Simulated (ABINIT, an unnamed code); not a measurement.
# A GW run on K2NaInF6 (Fm-3m) in ABINIT, with inputs changed

What do changed inputs do to GW on K2NaInF6 (Fm-3m)?

Program: ABINIT 10.8.3. Level of theory: PBEsol and many-body steps on it, plane waves. Results are calculated unless marked as measured.

**1. The structure**

The structure is cubic, space group Fm-3m (No. 225). Conventional cell: a = 8.732 Å, b = 8.732 Å, c = 8.732 Å, α = 90.00°, β = 90.00°, γ = 90.00°. Nearest to K lie 12 F at 3.09 Å. Na has 6 F at 2.27 Å nearest. Nearest to In lie 6 F at 2.10 Å. Nearest to F lie 1 In at 2.10 Å and 1 Na at 2.27 Å and 4 K at 3.09 Å. Farther neighbours and most contacts between anions are not listed.

The cell and positions are those that the Materials Project relaxed with its own functionals (PBE, PBE+U or r2SCAN), kept fixed.

**2. Screening, 2×2×2 mesh, 202 bands, screening to 141.5 eV**

This step: ABINIT 10.8.3; RPA screening on PBEsol, plane waves, norm-conserving pseudopotentials.

The RPA dielectric matrix is built and inverted for each q.

run.abi reads:

```
acell 3*1.0 Angstrom
rprim 
  0.000000000000 4.365792000000 4.365792000000
  4.365792000000 0.000000000000 4.365792000000
  4.365792000000 4.365792000000 0.000000000000
ntypat 4
znucl 19 11 49 9
natom 10
typat 1 1 2 3 4 4 4 4 4 4
xred 
  0.750000000000 0.750000000000 0.750000000000
  0.250000000000 0.250000000000 0.250000000000
  0.500000000000 0.500000000000 0.500000000000
  0.000000000000 0.000000000000 0.000000000000
  0.759484000000 0.240516000000 0.240516000000
  0.240516000000 0.240516000000 0.759484000000
  0.240516000000 0.759484000000 0.759484000000
  0.240516000000 0.759484000000 0.240516000000
  0.759484000000 0.240516000000 0.759484000000
  0.759484000000 0.759484000000 0.240516000000
pp_dirpath "pseudos"
pseudos "K.upf, Na.upf, In.upf, F.upf"
ecut 38
ngkpt 2 2 2
nshiftk 1
shiftk 0 0 0
kptopt 1
chksymbreak 0
istwfk *1
occopt 1
irdwfk 1
optdriver 3
nband 202
ecuteps 5.2
inclvkb 2
awtr 1
symchi 1
indata_prefix "in"
outdata_prefix "out"
tmpdata_prefix "tmp"
```

On the command line:

```bash
> OMP_NUM_THREADS=1 mpirun -n 8 abinit run.abi > log
```

Output:

```text
.Version 10.8.3 of ABINIT. v10.8.2 released Aug 2026.

 Symmetries : space group Fm -3 m (#225); Bravais cF (face-center cubic)
[... echo of the input left out ...]
== DATASET  1 ==================================================================
-   mpi_nproc: 8, omp_nthreads: 1 (-1 if OMP is not activated)

--- !DatasetInfo
iteration_state: {dtset: 1, }
dimensions: {natom: 10, nkpt: 3, mband: 202, nsppol: 1, nspinor: 1, nspden: 1, mpw: 12627, }
cutoff_energies: {ecut:  38.0, pawecutdg:  -1.0, }
electrons: {nelect:   9.00000000E+01, charge:   0.00000000E+00, occopt:   1.00000000E+00, tsmear:   1.00000000E-02, }

 SCREENING: Calculation of the susceptibility and dielectric matrices

 Based on a program developped by R.W. Godby, V. Olevano, G. Onida, and L. Reining.
 Incorporated in ABINIT by V. Olevano, G.-M. Rignanese, and M. Torrent.
.Using double precision arithmetic ; gwpc =  8

[... cell and pseudopotentials left out ...]
--------------------------------------------------------------------------------

 ==== K-mesh for the wavefunctions ====
 Number of points in the irreducible wedge :     3
[... list of points left out ...]
 Together with 48 symmetry operations and time-reversal symmetry
 yields     8 points in the full Brillouin Zone.

 ==== Q-mesh for the screening function ====
 Number of points in the irreducible wedge :     3
[... list of points left out ...]
 Together with 48 symmetry operations and time-reversal symmetry
 yields     8 points in the full Brillouin Zone.

 setmesh: FFT mesh size selected  =    45x   45x   45
          total number of points  =        91125

 vcoul_init : cutoff-mode = AUXILIARY_FUNCTION
 q-points for optical limit:   1
     1)      0.000010    0.000020    0.000030

- screening: taking advantage of time-reversal symmetry
- Maximum band index for partially occupied states nbvw = 45
- Remaining bands to be divided among processors   nbcw = 157
- Number of bands treated by each node ~19

 Number of electrons calculated from density =   90.0000; Expected =   90.0000
 average of density, n =  0.080136
 r_s =    1.4389
 omega_plasma =   27.3067 [eV]

 calculating chi0 at frequencies [eV] :
  1    0.000000E+00    0.000000E+00
  2    0.000000E+00    2.730669E+01

--------------------------------------------------------------------------------
  q-point number  1        q = ( 0.000000, 0.000000, 0.000000) [r.l.u.]
--------------------------------------------------------------------------------
[... chi0 elements left out ...]
 For q-point:  0.000010 0.000020 0.000030
  dielectric constant =   1.9829
  dielectric constant without local fields =   2.1688

  Average fulfillment of the sum rule on Im[epsilon] for q-point    1 :     43.06  [%]
[... wings left out ...]
  q-point number  2        q = ( 0.500000, 0.000000, 0.000000) [r.l.u.]
--------------------------------------------------------------------------------
[... chi0 elements left out ...]
  Average fulfillment of the sum rule on Im[epsilon] for q-point    2 :     47.50  [%]

 [... 1 further q-points ...]
```

The job ended after 81 s (8 MPI ranks of Intel Xeon Platinum 8259CL at 2.50GHz (Skylake/Cascade Lake), shared host; peak memory 4.6 GiB).

Numbers from this step:

| Item | Value |
| --- | --- |
| ε∞ with local fields, on this mesh, along the program's q direction | 1.983 |
| the same without local fields | 2.169 |
| plasma frequency | 27.31 eV |
| plane waves in the screening matrix | 609 |

Local fields lower ε∞ by 9 %. On a Γ-centred mesh this coarse the value itself is usually too large, while a short band sum pulls it down.

**3. Base**

The self-energy is evaluated for the states that the input lists, and the levels follow from it, in one-shot runs by the linearised quasiparticle equation.

This step: G0W0 on PBEsol, plane waves, norm-conserving pseudopotentials.

run.abi: that of step 2 with these lines changed.

```diff
@@ -31,8 +31,15 @@
 irdwfk 1
-optdriver 3
+optdriver 4
 nband 202
+gwcalctyp 0
+ecutsigx 38
+symsigma 1
+nkptgw 1
+kptgw 
+  0.0000000000 0.0000000000 0.0000000000
+bdgw 
+  43 49
 ecuteps 5.2
-inclvkb 2
-awtr 1
-symchi 1
+irdscr 1
+ppmodel 1
 indata_prefix "in"
```

Output:

```text
.Version 10.8.3 of ABINIT. v10.8.2 released Aug 2026.

 Symmetries : space group Fm -3 m (#225); Bravais cF (face-center cubic)
[... echo of the input left out ...]
== DATASET  1 ==================================================================
-   mpi_nproc: 8, omp_nthreads: 1 (-1 if OMP is not activated)

--- !DatasetInfo
iteration_state: {dtset: 1, }
dimensions: {natom: 10, nkpt: 3, mband: 202, nsppol: 1, nspinor: 1, nspden: 1, mpw: 12627, }
cutoff_energies: {ecut:  38.0, pawecutdg:  -1.0, }
electrons: {nelect:   9.00000000E+01, charge:   0.00000000E+00, occopt:   1.00000000E+00, tsmear:   1.00000000E-02, }

 SIGMA: Calculation of the GW corrections

 Based on a program developped by R.W. Godby, V. Olevano, G. Onida, and L. Reining.
 Incorporated in ABINIT by V. Olevano, G.-M. Rignanese, and M. Torrent.
.Using double precision arithmetic ; gwpc =  8

[... cell and pseudopotentials left out ...]
--------------------------------------------------------------------------------

 ==== K-mesh for the wavefunctions ====
 Number of points in the irreducible wedge :     3
[... list of points left out ...]
 Together with 48 symmetry operations and time-reversal symmetry
 yields     8 points in the full Brillouin Zone.

 ==== Q-mesh for screening function ====
 Number of points in the irreducible wedge :     3
[... list of points left out ...]
 Together with 48 symmetry operations and time-reversal symmetry
 yields     8 points in the full Brillouin Zone.

 vcoul_init : cutoff-mode = AUXILIARY_FUNCTION
 q-points for optical limit:   1
     1)      0.000010    0.000020    0.000030
 setmesh: FFT mesh size selected  =    72x   72x   72
          total number of points  =       373248

 Number of electrons calculated from density =   90.0000; Expected =   90.0000
 average of density, n =  0.080136
 r_s =    1.4389
 omega_plasma =   27.3067 [eV]

 === KS Band Gaps ===
  >>>> For spin  1
   Minimum direct gap =   5.1322 [eV], located at k-point      :   0.0000  0.0000  0.0000
   Fundamental gap    =   5.1322 [eV], Top of valence bands at :   0.0000  0.0000  0.0000
                                       Bottom of conduction at :   0.0000  0.0000  0.0000
 SIGMA fundamental parameters:
 PLASMON POLE MODEL  1
 number of plane-waves for SigmaX                12627
 number of plane-waves for SigmaC and W            609
 number of plane-waves for wavefunctions         12627
 number of bands                                   202
 number of independent spin polarizations            1
 number of spinorial components                      1
 number of k-points in IBZ                           3
 number of q-points in IBZ                           3
 number of symmetry operations                      48
 number of k-points in BZ                            8
 number of q-points in BZ                            8
 number of frequencies for dSigma/dE                 9
 frequency step for dSigma/dE [eV]                0.25
 number of omega for Sigma on real axis              0
 max omega for Sigma on real axis  [eV]           0.00
 zcut for avoiding poles [eV]                     0.10

 EPSILON^-1 parameters (SCR file):
 dimension of the eps^-1 matrix on file            609
 dimension of the eps^-1 matrix used               609
 number of plane-waves for wavefunctions         12627
 number of bands                                   202
 number of q-points in IBZ                           3
 number of frequencies                               2
 number of real frequencies                          1
 number of imag frequencies                          1

 matrix elements of self-energy operator (all in [eV])

 Perturbative Calculation

--- !SelfEnergy_ee
iteration_state: {dtset: 1, }
kpoint     : [   0.000,    0.000,    0.000, ]
spin       : 1
KS_gap     :    5.132
QP_gap     :    8.940
Delta_QP_KS:    3.808
data: !SigmaeeData |
     Band     E0 <VxcDFT>   SigX SigC(E0)      Z dSigC/dE  Sig(E)    E-E0       E
       43  -0.693 -22.294 -29.769   5.218   0.808  -0.238 -24.117  -1.823  -2.516
       44  -0.693 -22.294 -29.769   5.218   0.808  -0.238 -24.117  -1.823  -2.516
       45  -0.693 -22.294 -29.769   5.218   0.808  -0.238 -24.117  -1.823  -2.516
       46   4.439 -12.502  -8.051  -2.210   0.886  -0.129 -10.517   1.985   6.424
       47   8.677 -10.689  -5.399  -2.596   0.895  -0.118  -8.279   2.409  11.087
       48   8.677 -10.689  -5.399  -2.596   0.895  -0.118  -8.279   2.409  11.087
       49   8.677 -10.689  -5.399  -2.596   0.895  -0.118  -8.279   2.409  11.087

== END DATASET(S) ==============================================================
================================================================================

 -outvars: echo values of variables after computation  --------
           etotal      0.0000000000E+00
            nband         202
             nkpt           3
          spgroup         225
 [... the other variables as echoed above ...]

 Calculation completed.
```

The job ended after 21 s (8 MPI ranks; peak memory 3.9 GiB).

Numbers from this step:

* G0W0 gap on the points computed: 8.940 eV
* starting gap on the mesh: 5.132 eV
* k of the valence top: 0, 0, 0
* k of the conduction bottom: 0, 0, 0
* Z at the valence top: 0.808
* Z at the conduction bottom: 0.886
* least direct G0W0 gap on the computed points: 8.940 eV

The gap on the mesh goes from 5.13 eV to 8.94 eV, a correction of +3.81 eV.

**4. Smaller part of the screening matrix**

run.abi: that of step 3 with these lines changed.

```diff
@@ -41,3 +41,3 @@
   43 49
-ecuteps 5.2
+ecuteps 2.6
 irdscr 1
```

Output:

```text
.Version 10.8.3 of ABINIT. v10.8.2 released Aug 2026.

 Symmetries : space group Fm -3 m (#225); Bravais cF (face-center cubic)
[... echo of the input left out ...]
== DATASET  1 ==================================================================
-   mpi_nproc: 8, omp_nthreads: 1 (-1 if OMP is not activated)

--- !DatasetInfo
iteration_state: {dtset: 1, }
dimensions: {natom: 10, nkpt: 3, mband: 202, nsppol: 1, nspinor: 1, nspden: 1, mpw: 12627, }
cutoff_energies: {ecut:  38.0, pawecutdg:  -1.0, }
electrons: {nelect:   9.00000000E+01, charge:   0.00000000E+00, occopt:   1.00000000E+00, tsmear:   1.00000000E-02, }

 SIGMA: Calculation of the GW corrections

 Based on a program developped by R.W. Godby, V. Olevano, G. Onida, and L. Reining.
 Incorporated in ABINIT by V. Olevano, G.-M. Rignanese, and M. Torrent.
.Using double precision arithmetic ; gwpc =  8

[... cell and pseudopotentials left out ...]
--------------------------------------------------------------------------------

 ==== K-mesh for the wavefunctions ====
 Number of points in the irreducible wedge :     3
[... list of points left out ...]
 Together with 48 symmetry operations and time-reversal symmetry
 yields     8 points in the full Brillouin Zone.

 ==== Q-mesh for screening function ====
 Number of points in the irreducible wedge :     3
[... list of points left out ...]
 Together with 48 symmetry operations and time-reversal symmetry
 yields     8 points in the full Brillouin Zone.

 vcoul_init : cutoff-mode = AUXILIARY_FUNCTION
 q-points for optical limit:   1
     1)      0.000010    0.000020    0.000030
 setmesh: FFT mesh size selected  =    72x   72x   72
          total number of points  =       373248

 Number of electrons calculated from density =   90.0000; Expected =   90.0000
[...]
number of q-points in BZ                            8
 number of frequencies for dSigma/dE                 9
 frequency step for dSigma/dE [eV]                0.25
 number of omega for Sigma on real axis              0
 max omega for Sigma on real axis  [eV]           0.00
 zcut for avoiding poles [eV]                     0.10

 EPSILON^-1 parameters (SCR file):
 dimension of the eps^-1 matrix on file            609
 dimension of the eps^-1 matrix used               229
 number of plane-waves for wavefunctions         12627
 number of bands                                   202
 number of q-points in IBZ                           3
 number of frequencies                               2
 number of real frequencies                          1
 number of imag frequencies                          1

 matrix elements of self-energy operator (all in [eV])

 Perturbative Calculation

--- !SelfEnergy_ee
iteration_state: {dtset: 1, }
kpoint     : [   0.000,    0.000,    0.000, ]
spin       : 1
KS_gap     :    5.132
QP_gap     :    9.320
Delta_QP_KS:    4.188
data: !SigmaeeData |
     Band     E0 <VxcDFT>   SigX SigC(E0)      Z dSigC/dE  Sig(E)    E-E0       E
       43  -0.693 -22.294 -29.769   4.643   0.826  -0.211 -24.634  -2.339  -3.033
       44  -0.693 -22.294 -29.769   4.643   0.826  -0.211 -24.634  -2.339  -3.033
       45  -0.693 -22.294 -29.769   4.643   0.826  -0.211 -24.634  -2.339  -3.033
       46   4.439 -12.502  -8.051  -2.378   0.892  -0.121 -10.654   1.849   6.288
       47   8.677 -10.689  -5.399  -2.687   0.898  -0.114  -8.352   2.336  11.014
       48   8.677 -10.689  -5.399  -2.687   0.898  -0.114  -8.352   2.336  11.014
       49   8.677 -10.689  -5.399  -2.687   0.898  -0.114  -8.352   2.336  11.014

== END DATASET(S) ==============================================================
================================================================================

 -outvars: echo values of variables after computation  --------
           etotal      0.0000000000E+00
            nband         202
             nkpt           3
          spgroup         225
 [... the other variables as echoed above ...]

 Calculation completed.
```

The job ended after 12 s (8 MPI ranks; peak memory 3.4 GiB).

This step gave:

* G0W0 gap on the points computed: 9.321 eV
* starting gap on the mesh: 5.132 eV
* k of the valence top: 0, 0, 0
* k of the conduction bottom: 0, 0, 0
* Z at the valence top: 0.826
* Z at the conduction bottom: 0.892
* least direct G0W0 gap on the computed points: 9.321 eV

**5. Contour deformation on a plasmon-pole file**

run.abi: that of step 4 with these lines changed.

```diff
@@ -33,3 +33,3 @@
 nband 202
-gwcalctyp 0
+gwcalctyp 2
 ecutsigx 38
@@ -41,5 +41,4 @@
   43 49
-ecuteps 2.6
+ecuteps 5.2
 irdscr 1
-ppmodel 1
 indata_prefix "in"
```

Output:

```text
.Version 10.8.3 of ABINIT. v10.8.2 released Aug 2026.

 Symmetries : space group Fm -3 m (#225); Bravais cF (face-center cubic)
================================================================================
 Values of the parameters that define the memory need of the present run
     intxc =       0    ionmov =       0      iscf =       7    lmnmax =       6
     lnmax =       6     mgfft =      72  mpssoang =       3    mqgrid =    3001
     natom =      10  nloc_mem =       1    nspden =       1   nspinor =       1
    nsppol =       1      nsym =      48    n1xccc =    2501    ntypat =       4
    occopt =       1   xclevel =       2
-    mband =         202        mffmem =           1         mkmem =           1
       mpw =       12627          nfft =      373248          nkpt =           3
================================================================================
  Rough estimation (10% accuracy) of disk space for files :
================================================================================

--------------------------------------------------------------------------------
------------- Echo of variables that govern the present computation ------------
--------------------------------------------------------------------------------
 -outvars: echo values of preprocessed input variables --------
            acell      1.8897261259E+00  1.8897261259E+00  1.8897261259E+00 Bohr

             bdgw          43      49
      chksymbreak           0
             ecut      3.80000000E+01 Hartree
          ecuteps      5.20000000E+00 Hartree
         ecutsigx      3.80000000E+01 Hartree
          ecutwfn      3.80000000E+01 Hartree
-          fftalg         312
        gwcalctyp           2
           irdscr           1
           irdwfk           1

[...]
setmesh: FFT mesh size selected  =    72x   72x   72
          total number of points  =       373248

 Number of electrons calculated from density =   90.0000; Expected =   90.0000
 average of density, n =  0.080136
 r_s =    1.4389
 omega_plasma =   27.3067 [eV]

 === KS Band Gaps ===
  >>>> For spin  1
   Minimum direct gap =   5.1322 [eV], located at k-point      :   0.0000  0.0000  0.0000
   Fundamental gap    =   5.1322 [eV], Top of valence bands at :   0.0000  0.0000  0.0000
                                       Bottom of conduction at :   0.0000  0.0000  0.0000
 SIGMA fundamental parameters:
 CONTOUR DEFORMATION
 number of plane-waves for SigmaX                12627
 number of plane-waves for SigmaC and W            609
 number of plane-waves for wavefunctions         12627
 number of bands                                   202
 number of independent spin polarizations            1
 number of spinorial components                      1
 number of k-points in IBZ                           3
 number of q-points in IBZ                           3
 number of symmetry operations                      48
 number of k-points in BZ                            8
 number of q-points in BZ                            8
 number of frequencies for dSigma/dE                 9
 frequency step for dSigma/dE [eV]                0.25
 number of omega for Sigma on real axis              0
 max omega for Sigma on real axis  [eV]           0.00
 zcut for avoiding poles [eV]                     0.10

 EPSILON^-1 parameters (SCR file):
 dimension of the eps^-1 matrix on file            609
 dimension of the eps^-1 matrix used               609
 number of plane-waves for wavefunctions         12627
 number of bands                                   202
 number of q-points in IBZ                           3
 number of frequencies                               2
 number of real frequencies                          1
 number of imag frequencies                          1

 matrix elements of self-energy operator (all in [eV])

 Perturbative Calculation

--- !ERROR
message: |
    Fatal error

--- !ERROR
message: |
    Fatal error

--- from the log ---
Fatal error
```

Wall time 9.7 s (8 MPI ranks); peak memory 3.3 GiB.

The run stopped with an error after 9.7 s.

The fault put into this input: contour deformation on a plasmon-pole file.

**6. The runs together**

Times are wall times on 8 MPI ranks of Intel Xeon Platinum 8259CL at 2.50GHz (Skylake/Cascade Lake), shared host, good to a factor of about two. A run's time includes the screening step that it read.

```csv
run,mesh,bands,screening cutoff (eV),DFT gap (eV),gap on the mesh (eV),direct (eV),ε∞ used,time
base,2×2×2,202,141.5,5.132,8.940,8.940,1.98,1.7 min
smaller part of the screening matrix,2×2×2,202,70.7,5.132,9.321,9.321,1.98,93 s
```

**7. Results**

```
base                                 : 8.940 eV
smaller part of the screening matrix : 9.321 eV
known limits                         : not at the basis limit; no spin-orbit coupling; coarse k mesh
```

**Reading.** Smaller part of the screening matrix: +0.381 eV against base (keys changed: ecuteps). Bands and cutoff are finite, so the gap is not at the basis limit. The miss can reach some tenths of an eV and take either sign; the mesh is an error of its own. In the G0W0 runs levels were corrected at 1 k point alone, so a gap called «on the mesh» is the least over those, and an edge elsewhere would be missed. The 2×2×2 mesh is coarse for this cell, which bears on the long-range parts of exchange and screening. The many-body steps are scalar-relativistic: spin-orbit coupling is not in them.

[Paths, hosts, dates, memory and timing lines, banners, echoed tables and standing remarks are left out of the program output.]

[Logs are printed without paths, hosts, clocks, repeated set-up lines and the standing remarks that a program may print on its own settings, such as how far it seeks lower states.]

[Runs of the session that timed out or met a known fault of the program may be left out.]

[Hosts, paths, dates, database ids (printed as entryN), source tags and the programs' standing remarks are cut or masked in the printed files.]

[G0W0 gaps are taken among the corrected bands and points alone; a level outside them can change the order at an edge.]

[Where the unnamed code stands beside ABINIT at settings called matched, ABINIT's density can come from a denser mesh and the files from another edition; pairs whose starting gaps differed by over 0.03 eV were left out, so agreement reads better than it is.]
